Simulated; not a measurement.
**The antisite Al_H in AlH3 (R-3c) at charge +1**

Aim: the structure, spin and electronic states of Al_H in AlH3 (R-3c) with charge +1. The model is a cell of 64 host atoms with 1 H taken out and 1 Al put in.

Program: an electronic-structure code. Level of theory: plane-wave PAW DFT, r2SCAN; relaxation and single points of a defect supercell at fixed charge in a uniform background. Results are calculated unless marked as measured.

### Step 1. Set-up

The cell holds 64 atoms: 17 Al and 47 H. Its edges and angles: a = 9.364 Å, b = 9.364 Å, c = 9.364 Å, α = 56.5°, β = 56.5°, γ = 56.5°. It derives from AlH3 (space group R-3c). Nearest the centre at fractional (0.375, 0.561, 0.689): Al28 at 0.00 Å, Al25 at 1.71 Å, Al58 at 1.71 Å, H31 at 2.41 Å, H23 at 2.41 Å, H29 at 2.41 Å, H13 at 2.41 Å, H32 at 2.42 Å. The cell carries charge +1.

Structure file:

```xyz
64
Lattice="4.4328 2.5593 7.8409 -4.4328 2.5593 7.8409 0.0000 -5.1186 7.8409" Properties=species:S:1:pos:R:3 pbc="T T T"
Al    0.0000    0.0000    5.8806
Al    0.0000    0.0000    0.0000
H    -0.8260    1.1286    4.9005
H     1.3904    0.1510    4.9005
H     0.5644    1.2796    6.8608
H    -1.3904   -0.1510    6.8608
H     0.8260   -1.1286    6.8608
H    -0.5644   -1.2796    4.9005
Al    0.0000   -2.5593    9.8011
Al    0.0000   -2.5593    3.9204
H    -0.8260   -1.4307    8.8210
H     1.3904   -2.4083    8.8210
H     0.5644   -1.2796   10.7812
H    -1.3904   -2.7103   10.7812
H     0.8260   -3.6879   10.7812
H    -0.5644   -3.8389    8.8210
Al   -2.2164    1.2796    9.8011
Al   -2.2164    1.2796    3.9204
H    -3.0424    2.4083    8.8210
H    -0.8260    1.4307    8.8210
H    -1.6520    2.5593   10.7812
H    -3.6068    1.1286   10.7812
H    -1.3904    0.1510   10.7812
H    -2.7808    0.0000    8.8210
Al   -2.2164   -1.2796   13.7215
Al   -2.2164   -1.2796    7.8409
H    -3.0424   -0.1510   12.7414
Al   -0.8260   -1.1286   12.7414
H    -1.6520    0.0000   14.7016
H    -3.6068   -1.4307   14.7016
H    -1.3904   -2.4083   14.7016
H    -2.7808   -2.5593   12.7414
Al    2.2164    1.2796    9.8011
Al    2.2164    1.2796    3.9204
H     1.3904    2.4083    8.8210
H     3.6068    1.4307    8.8210
H     2.7808    2.5593   10.7812
H     0.8260    1.1286   10.7812
H     3.0424    0.1510   10.7812
H     1.6520    0.0000    8.8210
Al    2.2164   -1.2796   13.7215
Al    2.2164   -1.2796    7.8409
H     1.3904   -0.1510   12.7414
H     3.6068   -1.1286   12.7414
H     2.7808    0.0000   14.7016
H     0.8260   -1.4307   14.7016
H     3.0424   -2.4083   14.7016
H     1.6520   -2.5593   12.7414
Al    0.0000    2.5593   13.7215
Al    0.0000    2.5593    7.8409
H    -0.8260    3.6879   12.7414
H     1.3904    2.7103   12.7414
H     0.5644    3.8389   14.7016
H    -1.3904    2.4083   14.7016
H     0.8260    1.4307   14.7016
H    -0.5644    1.2796   12.7414
Al    0.0000    0.0000   17.6419
Al    0.0000    0.0000   11.7613
H    -0.8260    1.1286   16.6618
H     1.3904    0.1510   16.6618
H     0.5644    1.2796   18.6220
H    -1.3904   -0.1510   18.6220
H     0.8260   -1.1286   18.6220
H    -0.5644   -1.2796   16.6618
```

Screening for the image-charge correction: ε∞ = (4.62, 4.62, 4.82), ε0 = (11.29, 11.29, 13.67), computed on the host (DFPT, PBEsol, on the r2SCAN cell), and a cell off the functional's own equilibrium shifts the ionic part.

The cell's shortest repeat is 8.9 Å.

The total moment is held at 1 μB.

### Step 2. Geometry, r2SCAN

Random displacements of about 0.05 Å break the site symmetry at the start, so that the relaxation can reach a distorted minimum if there is one. Forces are taken at the zone centre alone. The cell holds 1 electron fewer than the neutral one, with a uniform background that keeps it neutral on the whole. The electron count is odd, so at least one spin is unpaired; this run locks the moment at 1 μB.

The input, qp1_M1.relax/input.yaml:

```yaml
crystal:
  lattice:
    - [2.21641367, 1.27964705, 3.92043063]
    - [-2.21641367, 1.27964705, 3.92043063]
    - [0.0, -2.55929405, 3.92043065]
  atoms:
    - { symbol: Al, position: [0.5, 0.5, 0.5] }
    - { symbol: Al, position: [0.0, 0.0, 0.0] }
    - { symbol: H, position: [0.37732822, 0.75, 0.12267178] }
    - { symbol: H, position: [0.75, 0.12267178, 0.37732822] }
    - { symbol: H, position: [0.87732822, 0.62267178, 0.25] }
    - { symbol: H, position: [0.25, 0.87732822, 0.62267178] }
    - { symbol: H, position: [0.62267178, 0.25, 0.87732822] }
    - { symbol: H, position: [0.12267178, 0.37732822, 0.75] }
  supercell: [2, 2, 2]
  defects: [{ substitution: { at: 27, symbol: Al } }]
total_charge: 1
basis:
  ecutwfc: 500
  xc_grid: 2
hamiltonian:
  xc: r2scan
kpoints:
  mp_grid: { grid: [1, 1, 1] }
magnetization:
  spin_polarized: true
  initial_magnetization: 1
  spin_locking: { lock_magnetization: hard }
scf:
  occupations: { method: fixed }
  max_iter: 100
output:
  forces: true
  charged_corrections:
    epsilon: [4.62, 4.62, 4.82]
    static_epsilon: [11.29, 11.29, 13.67]
relax:
  f_tol: 0.02
  max_steps: 80
  random_displacement: { amplitude: 0.05, seed: 7289 }
checkpoint:
  write: "../qp1_M1.relax.run"
  compress: false
  write_wavefunctions: true
  write_every: 100000
```

The run is started by

```bash
dft run input.yaml --threads 2 --pin off --max-ram 3768MiB --backend cpu --events-out ev --progress --plain --runs-dir out
```

Numbers of over 12 decimals in the logs are rounded to 6 here.

Log:

```text
[... repeated set-up lines and file paths are left out, and long positions are rounded to six places ...]
Warning: This run holds its total moment fixed (magnetization.spin_locking.lock_magnetization: hard) and mixes its density by anderson or broyden (scf.mixing.algorithm, typed or taken by auto). [...]
Engine: dft, x86_64-unknown-linux-gnu
Pseudopotentials: kind: paw
Pseudopotential: Al, paw, valence charge 3, recommended cutoff 500 eV (meta_gga), Al.paw
Pseudopotential: H, paw, valence charge 1, recommended cutoff 500 eV (meta_gga), H.paw
Functional definition: r2SCAN
  parameter k0 = 0.174
  parameter k1 = 0.065
  parameter a1 = 4.9479
  exchange = r2scan_x(k0 = k0, k1 = k1, a1 = a1)
  correlation = r2scan_c
Crystal: 64 atoms, lattice volume = 533.723 Å³
Basis set: ecut = 500 eV, 13541 PW (Γ), exchange–correlation on 144×144×144 points (8 copies of the dense FFT grid, shifted against one another)
Bands: 113, of which v1, the nominal top of the filled ones, is band 49 counted from 1 (48 counted from 0)
Symmetry: 1 space group operations
k-points: 1
Non-local potential: Al, projectors of the file, l = 0: 2, l = 1: 2, l = 2: 1
Non-local potential: H, projectors of the file, l = 0: 2, l = 1: 1
PAW form: soft (Blöchl's): semilocal exchange-correlation on the pseudo side does not see the compensation charge
PAW frozen core: Al, regenerated for the run's functional (the file was generated under x = pbe(κ = 0.804, μ = 0.219515), c = pbe(β = 0.066725))
PAW one-centre angular grid: Al, 302 points (default); XC on 160 Gauss nodes
PAW one-centre angular grid: H, 302 points (default); XC on 160 Gauss nodes
Initial density: superposition of atomic densities (chi_scale 0.1, normalization cell, long waves kept (reshape's long-wave potential 0.06 eV rms))
Starting moments: Σ|m| = 1 μB on 64 of 64 sites
Initial wavefunctions: pseudopotential atomic-orbital guess
Functional: x = r2scan, c = r2scan; τ floored in thin density (d = 2e-4 eV/Å³)
SCF iter   1: F=—  HF=-9931.495981 eV  |F-HF|=—  |Δ(HF+E_count)|=         —  Δρ=4.58e-2 (↑4.53e-2 ↓4.58e-2)  dr2=3.36e1  dr2_τ=9.49e-2  dr2_m=6.00e-2  M=1.000 μB ∫|m|=1.021 μB  β_m=1.20  ethr=3.10e-3  ⟨swp⟩=4.0  Hψ=770  notcnv=0  defer=122
preconditioner: auto → Resta (q_TF=auto, 2.053 Å⁻¹)  ε∞=2.6  [insulator: Δε(μ)=1.283 eV  Ē_g=12.673 eV  n_scr=70 (ndim 8)  ℏωp=15.8 eV  f_vac=0.000  ε∞_Penn≈2.6]
spin=Collinear: Resta preconditioning applied to the charge; magnetization (m = ρ↑ − ρ↓) channel mixes plain (no charge-response kernel on spin).
SCF iter   2: F=—  HF=-9929.200088 eV  |F-HF|=—  |Δ(HF+E_count)|=    2.30e0  Δρ=3.24e-2 (↑3.24e-2 ↓3.24e-2)  dr2=1.75e1  dr2_τ=8.80e-2  dr2_m=5.02e-3  M=1.000 μB ∫|m|=1.182 μB  β_m=1.20  ethr=3.10e-3  ⟨swp⟩=3.0  Hψ=344  notcnv=0  defer=124  κ⁻¹=1.0e0(r=1)
SCF iter   3: F=—  HF=-9927.119919 eV  |F-HF|=—  |Δ(HF+E_count)|=    2.08e0  Δρ=4.52e-3 (↑4.13e-3 ↓4.52e-3)  dr2=1.77e-1  dr2_τ=4.46e-3  dr2_m=2.15e-2  M=1.000 μB ∫|m|=1.394 μB  β_m=1.20  ethr=3.10e-3  ⟨swp⟩=2.5  Hψ=279  notcnv=0  defer=124  κ⁻¹=4.4e-3(r=2)
SCF iter   4: F=—  HF=-9927.292845 eV  |F-HF|=—  |Δ(HF+E_count)|=   1.73e-1  Δρ=2.67e-3 (↑2.67e-3 ↓2.67e-3)  dr2=8.32e-2  dr2_τ=2.00e-3  dr2_m=5.07e-4  M=1.000 μB ∫|m|=1.263 μB  β_m=1.20  ethr=1.82e-4  ⟨swp⟩=4.0  Hψ=221  notcnv=0  defer=125  κ⁻¹=1.8e-3(r=3)
SCF iter   5: F=—  HF=-9927.344107 eV  |F-HF|=—  |Δ(HF+E_count)|=   5.13e-2  Δρ=1.30e-3 (↑1.30e-3 ↓1.29e-3)  dr2=1.59e-2  dr2_τ=4.70e-4  dr2_m=2.57e-4  M=1.000 μB ∫|m|=1.218 μB  β_m=1.20  ethr=8.58e-5  ⟨swp⟩=2.5  Hψ=345  notcnv=0  defer=125  κ⁻¹=3.7e-4(r=4)
SCF iter   6: F=—  HF=-9927.357812 eV  |F-HF|=—  |Δ(HF+E_count)|=   1.37e-2  Δρ=3.37e-4 (↑3.29e-4 ↓3.37e-4)  dr2=1.76e-3  dr2_τ=2.72e-5  dr2_m=2.68e-5  M=1.000 μB ∫|m|=1.228 μB  β_m=1.20  ethr=1.64e-5  ⟨swp⟩=3.0  Hψ=210  notcnv=0  defer=125  κ⁻¹=5.3e-5(r=5)
SCF iter   7: F=—  HF=-9927.359023 eV  |F-HF|=—  |Δ(HF+E_count)|=   1.21e-3  Δρ=1.14e-4 (↑1.13e-4 ↓1.14e-4)  dr2=3.08e-4  dr2_τ=1.91e-6  dr2_m=6.22e-6  M=1.000 μB ∫|m|=1.230 μB  β_m=1.20  ethr=1.81e-6  ⟨swp⟩=2.0  Hψ=208  notcnv=0  defer=125  κ⁻¹=1.3e-5(r=6)
SCF iter   8: F=—  HF=-9927.359146 eV  |F-HF|=—  |Δ(HF+E_count)|=   1.24e-4  Δρ=5.47e-5 (↑5.47e-5 ↓5.30e-5)  dr2=5.15e-5  dr2_τ=4.36e-7  dr2_m=1.47e-6  M=1.000 μB ∫|m|=1.229 μB  β_m=1.20  ethr=3.18e-7  ⟨swp⟩=2.0  Hψ=204  notcnv=0  defer=125  κ⁻¹=1.6e-6(r=7)
SCF iter   9: F=—  HF=-9927.359179 eV  |F-HF|=—  |Δ(HF+E_count)|=   3.29e-5  Δρ=2.77e-5 (↑2.75e-5 ↓2.77e-5)  dr2=1.01e-5  dr2_τ=1.42e-7  dr2_m=3.00e-7  M=1.000 μB ∫|m|=1.228 μB  β_m=1.20  ethr=1.03e-8  ⟨swp⟩=5.0  Hψ=532  notcnv=0  κ⁻¹=2.9e-7(r=8)
SCF iter  10: F=—  HF=-9927.359187 eV  |F-HF|=—  |Δ(HF+E_count)|=   7.71e-6  Δρ=1.38e-5 (↑1.35e-5 ↓1.38e-5)  dr2=2.36e-6  dr2_τ=3.98e-8  dr2_m=3.96e-8  M=1.000 μB ∫|m|=1.228 μB  β_m=1.20  ethr=1.03e-8  ⟨swp⟩=4.0  Hψ=477  notcnv=0  κ⁻¹=8.3e-8(r=8)
SCF iter  11: F=-9927.359189 eV  HF=-9927.359189 eV  |F-HF|=1.60e-7  |Δ(HF+E_count)|=   1.78e-6  Δρ=4.74e-6 (↑4.74e-6 ↓3.96e-6)  dr2=2.44e-7  dr2_τ=3.70e-9  dr2_m=1.49e-8  M=1.000 μB ∫|m|=1.229 μB  ethr=2.43e-9  ⟨swp⟩=3.5  Hψ=434  notcnv=0
SCF 1 converged in 11 iterations: F = -9927.359189 eV  dr2 = 2.44e-7
  greatest PAW one-centre occupation: 0.747 electrons in one spin orbital (limit 2), on the Al atom at site 27 (counted from 0), in its partial waves of l = 0
relax step   1: F+E_penalty+E_count = -9927.35918904 eV  Δ(F+E_penalty+E_count) = +0.000e0 eV  max|allowed force component| = 1.635e1 eV/Å  Δτ_max = 0.0000 Å  (11 SCF iters, dr2 threshold 1.00e-5 eV, accepted)
[... the SCF cycles and remarks between the steps are left out from here to the last step ...]
relax step   2: F+E_penalty+E_count = -9934.60150336 eV  Δ(F+E_penalty+E_count) = -7.242e0 eV  max|allowed force component| = 7.221e0 eV/Å  Δτ_max = 0.1994 Å  (6 SCF iters, dr2 threshold 1.00e-4 eV, accepted)
relax step   3: F+E_penalty+E_count = -9937.66808400 eV  Δ(F+E_penalty+E_count) = -3.067e0 eV  max|allowed force component| = 3.388e0 eV/Å  Δτ_max = 0.1948 Å  (8 SCF iters, dr2 threshold 1.00e-4 eV, accepted)
relax step   4: F+E_penalty+E_count = -9938.82388038 eV  Δ(F+E_penalty+E_count) = -1.156e0 eV  max|allowed force component| = 2.432e0 eV/Å  Δτ_max = 0.1949 Å  (7 SCF iters, dr2 threshold 1.00e-4 eV, accepted)
relax step   5: F+E_penalty+E_count = -9939.59231388 eV  Δ(F+E_penalty+E_count) = -7.684e-1 eV  max|allowed force component| = 1.820e0 eV/Å  Δτ_max = 0.1970 Å  (8 SCF iters, dr2 threshold 1.00e-4 eV, accepted)
[...]
SCF iter   4: F=—  HF=-9941.117735 eV  |F-HF|=—  |Δ(HF+E_count)|=   3.71e-7  Δρ=3.63e-5 (↑3.63e-5 ↓3.52e-5)  dr2=3.63e-5  dr2_τ=3.25e-8  dr2_m=4.48e-8  M=1.000 μB ∫|m|=1.238 μB  β_m=1.20  ethr=1.52e-7  ⟨swp⟩=2.0  Hψ=112  notcnv=0  defer=116  κ⁻¹=5.7e-3(r=3)
SCF iter   5: F=—  HF=-9941.117833 eV  |F-HF|=—  |Δ(HF+E_count)|=   9.76e-5  Δρ=1.03e-5 (↑1.03e-5 ↓9.31e-6)  dr2=1.67e-6  dr2_τ=1.06e-8  dr2_m=4.54e-8  M=1.000 μB ∫|m|=1.238 μB  β_m=1.20  ethr=3.74e-8  ⟨swp⟩=2.0  Hψ=177  notcnv=0  defer=116  κ⁻¹=2.5e-4(r=4)
SCF iter   6: F=—  HF=-9941.117833 eV  |F-HF|=—  |Δ(HF+E_count)|=   7.30e-7  Δρ=5.92e-6 (↑5.51e-6 ↓5.92e-6)  dr2=5.97e-7  dr2_τ=3.38e-9  dr2_m=4.87e-9  M=1.000 μB ∫|m|=1.238 μB  β_m=1.20  ethr=1.72e-9  ⟨swp⟩=2.0  Hψ=207  notcnv=0  defer=116  κ⁻¹=8.3e-5(r=5)
SCF iter   7: F=—  HF=-9941.117834 eV  |F-HF|=—  |Δ(HF+E_count)|=   3.51e-7  Δρ=2.16e-6 (↑2.16e-6 ↓2.13e-6)  dr2=6.37e-8  dr2_τ=5.28e-10  dr2_m=3.73e-9  M=1.000 μB ∫|m|=1.238 μB  β_m=1.20  ethr=1.03e-10  ⟨swp⟩=2.0  Hψ=537  notcnv=0  κ⁻¹=1.5e-5(r=6)
SCF iter   8: F=—  HF=-9941.117834 eV  |F-HF|=—  |Δ(HF+E_count)|=   8.42e-8  Δρ=1.03e-6 (↑9.50e-7 ↓1.03e-6)  dr2=1.58e-8  dr2_τ=1.04e-10  dr2_m=1.75e-10  M=1.000 μB ∫|m|=1.238 μB  β_m=1.20  ethr=6.56e-11  ⟨swp⟩=3.0  Hψ=428  notcnv=0  κ⁻¹=2.3e-6(r=7)
SCF iter   9: F=—  HF=-9941.117834 eV  |F-HF|=—  |Δ(HF+E_count)|=   1.14e-8  Δρ=3.41e-7 (↑3.32e-7 ↓3.41e-7)  dr2=2.03e-9  dr2_τ=1.12e-11  dr2_m=1.18e-10  M=1.000 μB ∫|m|=1.238 μB  β_m=1.20  ethr=1.62e-11  ⟨swp⟩=3.0  Hψ=428  notcnv=0  κ⁻¹=4.5e-7(r=8)
SCF iter  10: F=-9941.117834 eV  HF=-9941.117834 eV  |F-HF|=2.49e-10  |Δ(HF+E_count)|=   2.06e-9  Δρ=1.48e-7 (↑1.48e-7 ↓1.34e-7)  dr2=3.49e-10  dr2_τ=2.19e-12  dr2_m=8.88e-12  M=1.000 μB ∫|m|=1.238 μB  ethr=2.10e-12  ⟨swp⟩=2.0  Hψ=331  notcnv=0
SCF 14 converged in 10 iterations: F = -9941.117834 eV  dr2 = 3.49e-10
relax step  14: F+E_penalty+E_count = -9941.11783387 eV  Δ(F+E_penalty+E_count) = -1.700e-3 eV  max|allowed force component| = 1.766e-2 eV/Å  Δτ_max = 0.0179 Å  (10 SCF iters, accepted)
NSCF: frozen V_eff on 1 k-points
the band table was solved once a step of the walk had ended and its energy, with any forces and stress, was formed, with the checks that follow a solve (1541 applications of the Hamiltonian). They found nothing against the state; [...]
iter 1 solved again at ethr=1.00e-12 eV; its pass at ethr=3.10e-3 eV (dr2=3.47e-10 eV) is discarded
SCF iter   1: F=—  HF=-9941.117834 eV  |F-HF|=—  |Δ(HF+E_count)|=         —  Δρ=1.48e-7 (↑1.48e-7 ↓1.34e-7)  dr2=3.47e-10  dr2_τ=2.18e-12  dr2_m=9.29e-12  M=1.000 μB ∫|m|=1.238 μB  β_m=1.20  ethr=1.00e-12  ⟨swp⟩=2.5  Hψ=720  notcnv=0
SCF iter   2: F=-9941.117834 eV  HF=-9941.117834 eV  |F-HF|=1.46e-10  |Δ(HF+E_count)|=  1.67e-10  Δρ=1.02e-7 (↑1.02e-7 ↓9.97e-8)  dr2=1.88e-10  dr2_τ=1.05e-12  dr2_m=7.08e-13  M=1.000 μB ∫|m|=1.238 μB  ethr=1.00e-12  ⟨swp⟩=2.0  Hψ=331  notcnv=0
SCF 15 converged in 2 iterations: F = -9941.117834 eV  dr2 = 1.88e-10
NSCF: frozen V_eff on 1 k-points
the band table was solved once a step of the walk had ended and its energy, with any forces and stress, was formed, with the checks that follow a solve (917 applications of the Hamiltonian). They found nothing against the state; [...]
SCF converged after 2 iterations
Stability not checked: this state was not tested for a lower state beside it, because the mixer in use, unlike msr1, does not test its closes by its own steps (another_mixer; see scf.mixing.algorithm and scf.lower_state_search)
Magnetization: 1.0000 μB (49.0000 up, 48.0000 down)
Absolute magnetization: 1.2384 μB (∫|ρ↑−ρ↓|, with the PAW one-centre terms)
Spin contamination: 0.0024 ħ² per cell (⟨S²⟩ above its minimum at these occupations)
Per-site moments (μB) at R_I (Å): [(0.013066, 0.693068), (0.010604, 0.701761), (0.00118791, 0.726901), [... 61 left out ...]
Free energy (F): -9941.117834 eV
Harris-Foulkes:  -9941.117834 eV  (|F-HF|=1.46e-10)
Internal energy: -9941.117834 eV  (E = F + TS)
E sigma→0 (E₀):  -9941.117834 eV
Fermi energy:    3.945951 (↑ 3.945951, ↓ 2.324364) eV
--- Per-component energies (eV) ---
  E_band       = -195.745615
  E_kinetic    = 1079.327996
  E_local      = -705.809785  (includes V_loc(G=0)·N_el)
  E_nonlocal   = 226.538398
  E_hartree    = 190.914594
  E_xc         = -1060.953730
  E_vxc        = -1133.161519  (∫ρ·V_xc dr)
  E_paw        = -8067.826034  (= ΣΔE_a)
  E_vpaw       = -90.997151  (= ΣTr[D̂ρ^β])
  E_aug_tail   = -0.022637  (compensation charges beyond the density's cutoff)
  E_vtau       = 46.549897  (kinetic-family band-sum trace: ∫τ·v_τ [+ j·A + Jᵃ·Aᵃ] dr)
  E_ewald      = -1602.264798
  E_core_change = -1.021837  (= ΣΔE_core)
  E_smearing   = -0.000000  (= −TS)
  E_closure    = -0.000000  (closes the sum)
  E_deformation_potential = 10.661375  (in the stress; not in F)
  Σ components = -9941.117834   (vs F -9941.117834, Δ=0.00e0)
--- Forces (eV/Å), atoms counted from 1 ---
  atom   1  Al    -0.00272503     0.01027010    -0.01177899
  atom   2  Al    -0.00818982    -0.00557778     0.01159360
  [... 10 atoms left out ...]
  atom  13  H      0.00640572    -0.00076215    -0.00502346
  [... 9 atoms left out ...]
  atom  23  H      0.00057487     0.00030049     0.00219976
  [... 1 atom left out ...]
  atom  25  Al     0.00560434    -0.00059904    -0.00958074
  [... 1 atom left out ...]
  atom  27  H      0.00126361    -0.00389877    -0.00071057
  atom  28  Al    -0.01766700     0.00536855     0.00621390
  atom  29  H      0.00036928    -0.00676565    -0.00480881
  [... 1 atom left out ...]
  atom  31  H     -0.00402094     0.00235466    -0.00119822
  atom  32  H      0.00153682     0.01606068     0.00575592
  [... 10 atoms left out ...]
  atom  43  H     -0.00189232     0.00180631    -0.00026399
  [... 14 atoms left out ...]
  atom  58  Al    -0.00162005    -0.00306495    -0.00377447
  [... 6 atoms left out ...]
  max |Σ_I F_I| component: 3.14e-4 eV/Å
--- Charged-cell corrections in eV (Makov–Payne, q = +1.000 e, ε = [11.290, 11.290, 13.670]) ---
  F (periodic)     = -9941.117834  (uncorrected; the corrections below are reported, never added to it)
  E_corr1          = +0.213037  (monopole, q²α_M/2ε̄L, of the cell on which ε is isotropic)
  F Makov-Payne    = -9940.904796  (F + E_corr1; no measured alignment; for a localised charge, not one spread in a band: unchecked)
  no potential alignment in this run, which stands beside a crystal: run the host's input off dft write-host-input, and read the two finished runs by dft place-levels (neither reads a slab, a wire or a sheet, whose cell leaves a vacuum)
--- Band table (eV) ---
  k-point 0 ↑: bands = ["-8.0662", "-6.4772", "-5.7508", "-5.6312", [... 105 left out ...] "13.3920", "13.4085", "13.5405", "13.6325"]
  k-point 0 ↓: bands = ["-7.9770", "-6.3934", "-5.6727", "-5.5337", [... 105 left out ...] "13.4289", "13.4580", "13.5937", "13.6645"]
--- Relaxed structure (14 steps of the walk, 12 accepted, 0 SCFs on fresh bases) ---
  F+E_penalty+E_count = -9941.11783387 eV   max|allowed force component| = 1.766e-2 eV/Å
  atoms:
    - { symbol: Al, position: [0.255594, 0.246920, 0.260702] }
    - { symbol: Al, position: [0.001977, -0.004335, -0.001853] }
    [... 10 atoms left out ...]
    - { symbol: H, position: [0.432911, 0.312124, 0.634356] }
    [... 9 atoms left out ...]
    - { symbol: H, position: [0.306927, 0.630955, 0.443456] }
    [... 1 atom left out ...]
    - { symbol: Al, position: [0.259109, 0.740093, 0.748429] }
    [... 1 atom left out ...]
    - { symbol: H, position: [0.195032, 0.870399, 0.558797] }
    - { symbol: Al, position: [0.345140, 0.377329, 0.826438] }
    - { symbol: H, position: [0.451877, 0.799098, 0.617773] }
    [... 1 atom left out ...]
    - { symbol: H, position: [0.306796, 0.626614, 0.947158] }
    - { symbol: H, position: [0.056226, 0.687774, 0.882310] }
    [... 10 atoms left out ...]
    - { symbol: H, position: [0.691476, 0.382728, 0.555498] }
    [... 14 atoms left out ...]
    - { symbol: Al, position: [0.506658, 0.523522, 0.481315] }
    [... 6 atoms left out ...]
```

Run time: 6.4 min. Hardware: 2 threads of Intel Xeon Platinum 8259CL at 2.50GHz (Skylake/Cascade Lake), shared host; peak memory 1.1 GiB; 12 min of CPU time.

Step by step:

```tsv
step	energy less that of the first step (eV)	largest force component (eV/Å)
1	0.0000	16.3546
2	-7.2423	7.2205
3	-10.3089	3.3875
4	-11.4647	2.4316
5	-12.2331	1.8204
6	-12.7859	1.1928
7	-13.1839	0.6624
8	-13.4329	0.5284
9	-13.6213	0.2977
10	-13.7393	0.2045
11	-13.7390	0.2283
12	-13.7569	0.0311
13	-13.7554	0.0724
14	-13.7586	0.0177
```

Relaxation steps 11, 13 were tried and not accepted.

The atoms that moved most (Å, from the sites as typed, ahead of the random displacement, the mean shift of all atoms taken out):

```tsv
atom	dx	dy	dz	length
Al28	0.685	-1.254	-0.604	1.551
Al9	0.029	0.035	-0.289	0.293
Al18	-0.213	-0.087	-0.018	0.231
H15	-0.109	0.113	0.137	0.208
Al58	-0.073	0.171	0.083	0.204
H56	-0.169	0.083	0.070	0.201
H63	-0.141	-0.069	-0.031	0.159
H12	0.108	-0.094	-0.064	0.157
```

The largest force component ends at 0.0177 eV/Å, within the tolerance of 0.02 eV/Å. The energy fell by 13.76 eV, counted from the randomly displaced start.

Neighbours of Al28 at the end:

```tsv
atom	distance (Å)
H3	1.762
H48	1.770
H14	1.792
H13	1.819
H15	1.909
Al58	2.572
Al9	2.635
H32	2.735
Al25	2.759
Al18	2.788
```

[end of part 1 of 2]

[Logs are printed without paths, hosts, clocks, repeated set-up lines and the standing remarks that a program may print on its own settings, such as how far it seeks lower states.]

[Hosts, paths, dates, database ids (printed as entryN), source tags and the programs' standing remarks are cut or masked in the printed files.]

[A defect's name tells the site on which it was built; relaxed atoms can leave that site.]

[For some hosts the program warned that the k-mesh of the response run may be too coarse for force constants and the static dielectric constant; such warnings are not shown here.]
